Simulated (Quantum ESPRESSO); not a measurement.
# PbSe (Clausthalite): modes at Γ and the response to a field, part 3 of 4

Aim: the zone-centre modes of PbSe (Clausthalite).

Quantum ESPRESSO 7.5; DFT PBE, scalar-relativistic, plane waves, PseudoDojo norm-conserving pseudopotentials.

So far. Step 6 (Zone-centre response): The acoustic modes at Γ come out as far as 2.4 cm⁻¹ from zero, where they should vanish, a small numerical error; the Born charges miss their sum rule by 0.0040 e, which is good. Step 7 (Zone-centre analysis): The rule moves no optical mode by more than 0.2 cm⁻¹.

## Step 8: Check by a frozen phonon

The atoms are moved along one mode, by 0.015 Å at most in any Cartesian component, and the restoring forces give its frequency without the response code: a check of the response kernel of this functional.

File frozen.in:

```
&CONTROL
  calculation = 'scf'
  prefix      = 'x'
  outdir      = './tmp'
  pseudo_dir  = './pseudo'
  tprnfor     = .true.
/
&SYSTEM
  ibrav       = 0
  nat         = 2
  ntyp        = 2
  ecutwfc     = 95.0
  occupations = 'fixed'
  nbnd        = 17
/
&ELECTRONS
  conv_thr         = 1.0d-11
  mixing_beta      = 0.7
  electron_maxstep = 100
/
ATOMIC_SPECIES
 Pb    207.2000  Pb.upf
 Se     78.9710  Se.upf
CELL_PARAMETERS angstrom
    -3.108669906    0.000000000    3.108669906
     0.000000000    3.108669906    3.108669906
    -3.108669906    3.108669906    0.000000000
ATOMIC_POSITIONS crystal
 Pb    -0.000919506  -0.000919506   0.000919506
 Se     0.502412607   0.502412607   0.497587393
K_POINTS automatic
 12 12 12 0 0 0
```

Launch:

```console
> OMP_NUM_THREADS=1 mpirun -n 8 pw.x -nk 8 -in frozen.in > frozen.out
```

The program printed:

```text
[banner, memory and clock lines left out]
Program PWSCF v.7.5

     Message from routine setup:
     using ibrav=0 with symmetry is DISCOURAGED, use correct ibrav instead

     G-vector sticks info

     bravais-lattice index     =            0
     lattice parameter (alat)  =       8.3078  a.u.
     unit-cell volume          =     405.4622 (a.u.)^3
     number of atoms/cell      =            2
     number of atomic types    =            2
     number of electrons       =        30.00
     number of Kohn-Sham states=           17
     kinetic-energy cutoff     =      95.0000  Ry
     charge density cutoff     =     380.0000  Ry
     scf convergence threshold =      1.0E-11
     mixing beta               =       0.7000
     number of iterations used =            8  plain     mixing
     Exchange-correlation= PBE
                           (   1   4   3   4   0   0   0)

     celldm(1)=   8.307847  celldm(2)=   0.000000  celldm(3)=   0.000000
     celldm(4)=   0.000000  celldm(5)=   0.000000  celldm(6)=   0.000000

     crystal axes: (cart. coord. in units of alat)
               a(1) = (  -0.707107   0.000000   0.707107 )
               a(2) = (   0.000000   0.707107   0.707107 )
               a(3) = (  -0.707107   0.707107   0.000000 )

     reciprocal axes: (cart. coord. in units 2 pi/alat)
               b(1) = ( -0.707107 -0.707107  0.707107 )
               b(2) = (  0.707107  0.707107  0.707107 )
               b(3) = ( -0.707107  0.707107 -0.707107 )

     PseudoPot. # 1 for Pb read from file:
     ./pseudo/Pb.upf
     Pseudo is Norm-conserving + core correction, Zval = 14.0
     Using radial grid of 1678 points,  6 beta functions with:
                l(1) =   0
                l(2) =   0
                l(3) =   1
                l(4) =   1
                l(5) =   2
                l(6) =   2

     PseudoPot. # 2 for Se read from file:
     ./pseudo/Se.upf
     Pseudo is Norm-conserving + core correction, Zval = 16.0
     Using radial grid of 1214 points,  6 beta functions with:
                l(1) =   0
                l(2) =   0
                l(3) =   1
                l(4) =   1
                l(5) =   2
                l(6) =   2

     atomic species   valence    mass     pseudopotential
     Pb               14.00   207.20000     Pb( 1.00)
     Se               16.00    78.97100     Se( 1.00)

      8 Sym. Ops. (no inversion) found

   Cartesian axes

     site n.     atom                  positions (alat units)
         1        Pb     tau(   1) = (   0.0000000  -0.0000000  -0.0013004  )
         2        Se     tau(   2) = (  -0.7071068   0.7071068   0.7105187  )

     number of k points=   163

     Number of k-points >= 100: set verbosity='high' to print them.

     Dense  grid:    50701 G-vectors     FFT dimensions: (  54,  54,  54)

     Initial potential from superposition of free atoms

     starting charge      29.9978, renormalised to      30.0000
     Starting wfcs are   18 randomized atomic wfcs

     per-process dynamical memory:    73.0 Mb

     Self-consistent Calculation

     iteration #  1     ecut=    95.00 Ry     beta= 0.70
     Davidson diagonalization with overlap
     ethr =  1.00E-02,  avg # of iterations =  2.1

     Threshold (ethr) on eigenvalues was too large:
     Diagonalizing with lowered threshold

     Davidson diagonalization with overlap
     ethr =  3.00E-04,  avg # of iterations =  3.0

     total energy              =    -383.28597608 Ry
     estimated scf accuracy    <       0.08510046 Ry

     iteration #  2     ecut=    95.00 Ry     beta= 0.70
     Davidson diagonalization with overlap
     ethr =  2.84E-04,  avg # of iterations =  3.2

     total energy              =    -383.30854725 Ry
     estimated scf accuracy    <       0.05713068 Ry

     iteration #  3     ecut=    95.00 Ry     beta= 0.70
     Davidson diagonalization with overlap
     ethr =  1.90E-04,  avg # of iterations =  2.3

     total energy              =    -383.32062165 Ry
     estimated scf accuracy    <       0.00029845 Ry

     iteration #  4     ecut=    95.00 Ry     beta= 0.70
     Davidson diagonalization with overlap
     ethr =  9.95E-07,  avg # of iterations =  5.4

     total energy              =    -383.32075107 Ry
     estimated scf accuracy    <       0.00013579 Ry

     iteration #  5     ecut=    95.00 Ry     beta= 0.70
     Davidson diagonalization with overlap
     ethr =  4.53E-07,  avg # of iterations =  1.9

     total energy              =    -383.32074882 Ry
     estimated scf accuracy    <       0.00002064 Ry

     iteration #  6     ecut=    95.00 Ry     beta= 0.70
     Davidson diagonalization with overlap
     ethr =  6.88E-08,  avg # of iterations =  3.6

     total energy              =    -383.32075809 Ry
     estimated scf accuracy    <       0.00000703 Ry

     iteration #  7     ecut=    95.00 Ry     beta= 0.70
     Davidson diagonalization with overlap
     ethr =  2.34E-08,  avg # of iterations =  2.0

     total energy              =    -383.32075823 Ry
     estimated scf accuracy    <       0.00000096 Ry

     iteration #  8     ecut=    95.00 Ry     beta= 0.70
     Davidson diagonalization with overlap
     ethr =  3.21E-09,  avg # of iterations =  3.3

     total energy              =    -383.32075848 Ry
     estimated scf accuracy    <          1.7E-09 Ry

     iteration #  9     ecut=    95.00 Ry     beta= 0.70
     Davidson diagonalization with overlap
     ethr =  5.81E-12,  avg # of iterations =  5.4

     total energy              =    -383.32075849 Ry
     estimated scf accuracy    <          4.1E-09 Ry

     iteration # 10     ecut=    95.00 Ry     beta= 0.70
     Davidson diagonalization with overlap
     ethr =  5.81E-12,  avg # of iterations =  2.1

     total energy              =    -383.32075849 Ry
     estimated scf accuracy    <          9.8E-10 Ry

     iteration # 11     ecut=    95.00 Ry     beta= 0.70
     Davidson diagonalization with overlap
     ethr =  3.27E-12,  avg # of iterations =  3.0

     End of self-consistent calculation

     Number of k-points >= 100: set verbosity='high' to print the bands.

     highest occupied, lowest unoccupied level (ev):     8.6909    9.1354

!    total energy              =    -383.32075849 Ry
     estimated scf accuracy    <          3.9E-12 Ry

     The total energy is the sum of the following terms:
     one-electron contribution =    -179.10967252 Ry
     hartree contribution      =     102.10576218 Ry
     xc contribution           =     -88.38330714 Ry
     ewald contribution        =    -217.93354101 Ry

     convergence has been achieved in  11 iterations

     Forces acting on atoms (cartesian axes, Ry/au):

     atom    1 type  1   force =    -0.00000000   -0.00000000    0.00020942
     atom    2 type  2   force =     0.00000000    0.00000000   -0.00020942

     Total force =     0.000296     Total SCF correction =     0.000003

     XML data file, charge density, pseudopotentials, collected wavefunctions
```

Run time: 64 s. Hardware: 8 MPI ranks of Arm Neoverse V1, shared host; 8.5 min of CPU time.

Numbers from this step:

- gap on the k-mesh: 0.4445 eV
- frequency from the forces: 35.2 cm⁻¹
- frequency from linear response: 34.4 cm⁻¹

The forces give 35.2 cm⁻¹ against 34.4 cm⁻¹ from linear response after the sum rule.

## Step 9: The LO-TO splitting (1 0 0)

A longitudinal polar mode sets up a macroscopic field that stiffens it; the term hangs on the direction from which q goes to zero.

File dynmat.in:

```
&INPUT
  fildyn = 'g.dyn'
  asr    = 'simple'
  fileig = 'dynmat.eig'
  q(1)   = 1.0
  q(2)   = 0.0
  q(3)   = 0.0
/
```

Launch:

```console
> dynmat.x -in dynmat.in > dynmat.out
```

The program printed:

```text
[banner, memory and clock lines left out]
Program DYNMAT v.7.5

     Reading Dynamical Matrix from file g.dyn
     ...Force constants read
     ...epsilon and Z* read

     Polarizability (A^3 units)
     multiply by 0.133967 for Clausius-Mossotti correction
        92.726260    0.000000    0.000000
         0.000000   92.726260   -0.000000
         0.000000   -0.000000   92.726260

     IR activities are in (D/A)^2/amu units

# mode   [cm-1]    [THz]      IR
    1     -0.00   -0.0000    0.0000
    2     -0.00   -0.0000    0.0000
    3      0.00    0.0000    0.0000
    4     34.45    1.0328    9.0245
    5     34.45    1.0328    9.0245
    6    129.98    3.8967    9.0245
```

It took 0.45 s on 1 thread.

This step gave:

```
highest mode moved by the LO-TO term : 130.0 cm⁻¹
```

Zone-centre frequencies as printed; negative means imaginary. Modes:

```tsv
mode	frequency (cm⁻¹)
1	0
2	0
3	0
4	34.45
5	34.45
6	130
```

The field moves one mode, from 34 to 130 cm⁻¹; the others stay.

## Step 10: Self-consistent run for the response, volume × 0.94

File scf.in:

```
&CONTROL
  calculation = 'scf'
  prefix      = 'x'
  outdir      = './tmp'
  pseudo_dir  = './pseudo'
  tprnfor     = .true.
  tstress     = .true.
/
&SYSTEM
  ibrav       = 0
  nat         = 2
  ntyp        = 2
  ecutwfc     = 95.0
  occupations = 'fixed'
  nbnd        = 17
/
&ELECTRONS
  conv_thr         = 1.0d-12
  mixing_beta      = 0.7
  electron_maxstep = 100
/
ATOMIC_SPECIES
 Pb    207.2000  Pb.upf
 Se     78.9710  Se.upf
CELL_PARAMETERS angstrom
    -3.045209856    0.000000000    3.045209856
     0.000000000    3.045209856    3.045209856
    -3.045209856    3.045209856    0.000000000
ATOMIC_POSITIONS crystal
 Pb     0.000000000   0.000000000   0.000000000
 Se     0.500000000   0.500000000   0.500000000
K_POINTS automatic
 12 12 12 0 0 0
```

Launch:

```console
> OMP_NUM_THREADS=1 mpirun -n 8 pw.x -nk 8 -in scf.in > scf.out
```

The program printed:

```text
[banners, grids, parts of the stress and lines that vanish by symmetry left out]
[banner, memory and clock lines left out]
Program PWSCF v.7.5

[...]
kinetic-energy cutoff     =      95.0000  Ry
     charge density cutoff     =     380.0000  Ry
     scf convergence threshold =      1.0E-12
[...]
Exchange-correlation= PBE
                           (   1   4   3   4   0   0   0)
[...]
48 Sym. Ops., with inversion, found
[...]
number of k points=    72
[...]
End of self-consistent calculation
[...]
highest occupied, lowest unoccupied level (ev):     9.7639   10.0083
!    total energy              =    -383.31814892 Ry
[...]
convergence has been achieved in  13 iterations
[...]
atom    1 type  1   force =    -0.00000000    0.00000000   -0.00000000
     atom    2 type  2   force =    -0.00000000   -0.00000000   -0.00000000
     Total force =     0.000000     Total SCF correction =     0.000000
[...]
total   stress  (Ry/bohr**3)                   (kbar)     P=       33.30
[...]
XML data file, charge density, pseudopotentials, collected wavefunctions
```

Run time: 34 s. Hardware: 8 MPI ranks; 4.5 min of CPU time.

Read from the output:

- volume per atom: 28.24 Å³
- pressure: 3.330 GPa
- gap on the k-mesh: 0.2444 eV

## Step 11: Zone-centre response, volume × 0.94

Bonds stiffen under compression, so frequencies follow the volume; the atoms are not relaxed anew.

It starts from a fresh copy of the ground state of step 10.

File ph.in:

```
phonons
&INPUTPH
  prefix = 'x'
  outdir = './tmp'
  fildyn = 's.dyn'
  tr2_ph = 1.0d-18
  epsil  = .true.
/
0.000000000000 0.000000000000 0.000000000000
```

Launch:

```console
> OMP_NUM_THREADS=1 mpirun -n 8 ph.x -nk 8 -in ph.in > ph.out
```

The program printed:

```text
[banners, grids, parts of the stress and lines that vanish by symmetry left out]
[banner, memory and clock lines left out]
Program PHONON v.7.5

     ./tmp/x.save/

     IMPORTANT: XC functional enforced from input :
     Exchange-correlation= PBE
                           (   1   4   3   4   0   0   0)
     Any further DFT definition will be discarded
     Please, verify this is what you really want

     G-vector sticks info

     Reading collected, re-writing distributed wavefunctions in ./tmp/

     Number and degeneracy of irreps per q-point
       N         xq(1)         xq(2)         xq(3)   N irreps
       1   0.000000000   0.000000000   0.000000000       2
        3   3

     Calculation of q =    0.0000000   0.0000000   0.0000000

     phonons

     bravais-lattice index     =            0
     lattice parameter (alat)  =       8.1383  a.u.
     unit-cell volume          =     381.1345 (a.u.)^3
     number of atoms/cell      =            2
     number of atomic types    =            2
     kinetic-energy cut-off    =      95.0000  Ry
     charge density cut-off    =     380.0000  Ry
     convergence threshold     =      1.0E-18
     beta                      =       0.7000
     number of iterations used =            4
     Exchange-correlation= PBE
                           (   1   4   3   4   0   0   0)

     celldm(1)=    8.13825  celldm(2)=    0.00000  celldm(3)=    0.00000
     celldm(4)=    0.00000  celldm(5)=    0.00000  celldm(6)=    0.00000

     crystal axes: (cart. coord. in units of alat)
               a(1) = ( -0.7071  0.0000  0.7071 )
               a(2) = (  0.0000  0.7071  0.7071 )
               a(3) = ( -0.7071  0.7071  0.0000 )

     reciprocal axes: (cart. coord. in units 2 pi/alat)
               b(1) = ( -0.7071 -0.7071  0.7071 )
               b(2) = (  0.7071  0.7071  0.7071 )
               b(3) = ( -0.7071  0.7071 -0.7071 )

     Atoms inside the unit cell:

     Cartesian axes

     site n.  atom      mass           positions (alat units)
        1  Pb    207.2000   tau(    1) = (    0.00000    0.00000    0.00000  )
        2  Se     78.9710   tau(    2) = (   -0.70711    0.70711    0.70711  )

     Computing dynamical matrix for
                    q = (   0.0000000   0.0000000   0.0000000 )

     49 Sym.Ops. (with q -> -q+G )

     G cutoff =  637.5086  (  47831 G-vectors)     FFT grid: ( 54, 54, 54)
     number of k points=    72
                       cart. coord. in units 2pi/alat
        k(    1) = (   0.0000000   0.0000000   0.0000000), wk =   0.0011574
        k(    2) = (  -0.0589256   0.0589256  -0.0589256), wk =   0.0092593
        k(    3) = (  -0.1178511   0.1178511  -0.1178511), wk =   0.0092593
        [... further k-points left out ...]

     PseudoPot. # 1 for Pb read from file:
     ./pseudo/Pb.upf
     Pseudo is Norm-conserving + core correction, Zval = 14.0

     PseudoPot. # 2 for Se read from file:
     ./pseudo/Se.upf
     Pseudo is Norm-conserving + core correction, Zval = 16.0

     Mode symmetry, O_h (m-3m)  point group:

     Electric field:
     Dielectric constant
     Born effective charges as d Force / d E

     Atomic displacements:
     There are    2 irreducible representations

     Representation     1      3 modes -  To be done

     Representation     2      3 modes -  To be done

     Alpha used in Ewald sum =   2.8000

     Electric Fields Calculation

      iter #   1   av.it.:   8.1
      thresh= 1.000E-02 alpha_mix =  0.700 |ddv_scf|^2 =  2.193E-07
```

Run time: 77 s. Hardware: 8 MPI ranks.

The run was cut off at its time limit.

## Step 12: Ground state, volume × 0.97

scf.in, as its differences from that of step 10:

```diff
@@ -25,5 +25,5 @@
 CELL_PARAMETERS angstrom
-    -3.045209856    0.000000000    3.045209856
-     0.000000000    3.045209856    3.045209856
-    -3.045209856    3.045209856    0.000000000
+    -3.077267053    0.000000000    3.077267053
+     0.000000000    3.077267053    3.077267053
+    -3.077267053    3.077267053    0.000000000
 ATOMIC_POSITIONS crystal
```

Launch:

```console
> OMP_NUM_THREADS=1 mpirun -n 8 pw.x -nk 8 -in scf.in > scf.out
```

The program printed:

```text
[banners, grids, parts of the stress and lines that vanish by symmetry left out]
[banner, memory and clock lines left out]
Program PWSCF v.7.5

[...]
kinetic-energy cutoff     =      95.0000  Ry
     charge density cutoff     =     380.0000  Ry
     scf convergence threshold =      1.0E-12
[...]
Exchange-correlation= PBE
                           (   1   4   3   4   0   0   0)
[...]
48 Sym. Ops., with inversion, found
[...]
number of k points=    72
[...]
End of self-consistent calculation
[...]
highest occupied, lowest unoccupied level (ev):     9.2091    9.5575
!    total energy              =    -383.32014152 Ry
[...]
convergence has been achieved in  13 iterations
[...]
atom    1 type  1   force =     0.00000000   -0.00000000   -0.00000000
     atom    2 type  2   force =    -0.00000000    0.00000000    0.00000000
     Total force =     0.000000     Total SCF correction =     0.000000
[...]
total   stress  (Ry/bohr**3)                   (kbar)     P=       15.32
[...]
XML data file, charge density, pseudopotentials, collected wavefunctions
```

Elapsed: 33 s, on 8 MPI ranks.

This step gave:

```
volume per atom   : 29.14 Å³
pressure          : 1.532 GPa
gap on the k-mesh : 0.3484 eV
```

## Step 13: Linear response at Γ, volume × 0.97

It starts from a fresh copy of the ground state of step 12.

ph.in is that of step 11.

Launch:

```console
> OMP_NUM_THREADS=1 mpirun -n 8 ph.x -nk 8 -in ph.in > ph.out
```

The program printed:

```text
[banners, grids, parts of the stress and lines that vanish by symmetry left out]
[banner, memory and clock lines left out]
Program PHONON v.7.5

     ./tmp/x.save/

     IMPORTANT: XC functional enforced from input :
     Exchange-correlation= PBE
                           (   1   4   3   4   0   0   0)
     Any further DFT definition will be discarded
     Please, verify this is what you really want

     G-vector sticks info

     Reading collected, re-writing distributed wavefunctions in ./tmp/

     Number and degeneracy of irreps per q-point
       N         xq(1)         xq(2)         xq(3)   N irreps
       1   0.000000000   0.000000000   0.000000000       2
        3   3

     Calculation of q =    0.0000000   0.0000000   0.0000000

     phonons

     bravais-lattice index     =            0
     lattice parameter (alat)  =       8.2239  a.u.
     unit-cell volume          =     393.2984 (a.u.)^3
     number of atoms/cell      =            2
     number of atomic types    =            2
     kinetic-energy cut-off    =      95.0000  Ry
     charge density cut-off    =     380.0000  Ry
     convergence threshold     =      1.0E-18
     beta                      =       0.7000
     number of iterations used =            4
     Exchange-correlation= PBE
                           (   1   4   3   4   0   0   0)

     celldm(1)=    8.22392  celldm(2)=    0.00000  celldm(3)=    0.00000
     celldm(4)=    0.00000  celldm(5)=    0.00000  celldm(6)=    0.00000

     crystal axes: (cart. coord. in units of alat)
               a(1) = ( -0.7071  0.0000  0.7071 )
               a(2) = (  0.0000  0.7071  0.7071 )
               a(3) = ( -0.7071  0.7071  0.0000 )

     reciprocal axes: (cart. coord. in units 2 pi/alat)
               b(1) = ( -0.7071 -0.7071  0.7071 )
               b(2) = (  0.7071  0.7071  0.7071 )
               b(3) = ( -0.7071  0.7071 -0.7071 )

     Atoms inside the unit cell:

     Cartesian axes

     site n.  atom      mass           positions (alat units)
        1  Pb    207.2000   tau(    1) = (    0.00000    0.00000    0.00000  )
        2  Se     78.9710   tau(    2) = (   -0.70711    0.70711    0.70711  )

     Computing dynamical matrix for
                    q = (   0.0000000   0.0000000   0.0000000 )

     49 Sym.Ops. (with q -> -q+G )

     G cutoff =  651.0015  (  49229 G-vectors)     FFT grid: ( 54, 54, 54)
     number of k points=    72
                       cart. coord. in units 2pi/alat
        k(    1) = (   0.0000000   0.0000000   0.0000000), wk =   0.0011574
        k(    2) = (  -0.0589256   0.0589256  -0.0589256), wk =   0.0092593
        k(    3) = (  -0.1178511   0.1178511  -0.1178511), wk =   0.0092593
        [... further k-points left out ...]

     PseudoPot. # 1 for Pb read from file:
     ./pseudo/Pb.upf
     Pseudo is Norm-conserving + core correction, Zval = 14.0

     PseudoPot. # 2 for Se read from file:
     ./pseudo/Se.upf
     Pseudo is Norm-conserving + core correction, Zval = 16.0

     Mode symmetry, O_h (m-3m)  point group:

     Electric field:
     Dielectric constant
     Born effective charges as d Force / d E

     Atomic displacements:
     There are    2 irreducible representations

     Representation     1      3 modes -  To be done

     Representation     2      3 modes -  To be done

     Alpha used in Ewald sum =   2.8000

     Electric Fields Calculation

      iter #   1   av.it.:   8.1
      thresh= 1.000E-02 alpha_mix =  0.700 |ddv_scf|^2 =  2.010E-07
```

The job ended after 74 s (8 MPI ranks).

The run was cut off at its time limit.

[end of part 3 of 4]

[Host names and launcher messages were left out of these logs when they were recorded.]

[Logs are printed without paths, hosts, clocks, repeated set-up lines and the standing remarks that a program may print on its own settings, such as how far it seeks lower states.]

[Hosts, paths, dates, database ids (printed as entryN), source tags and the programs' standing remarks are cut or masked in the printed files.]
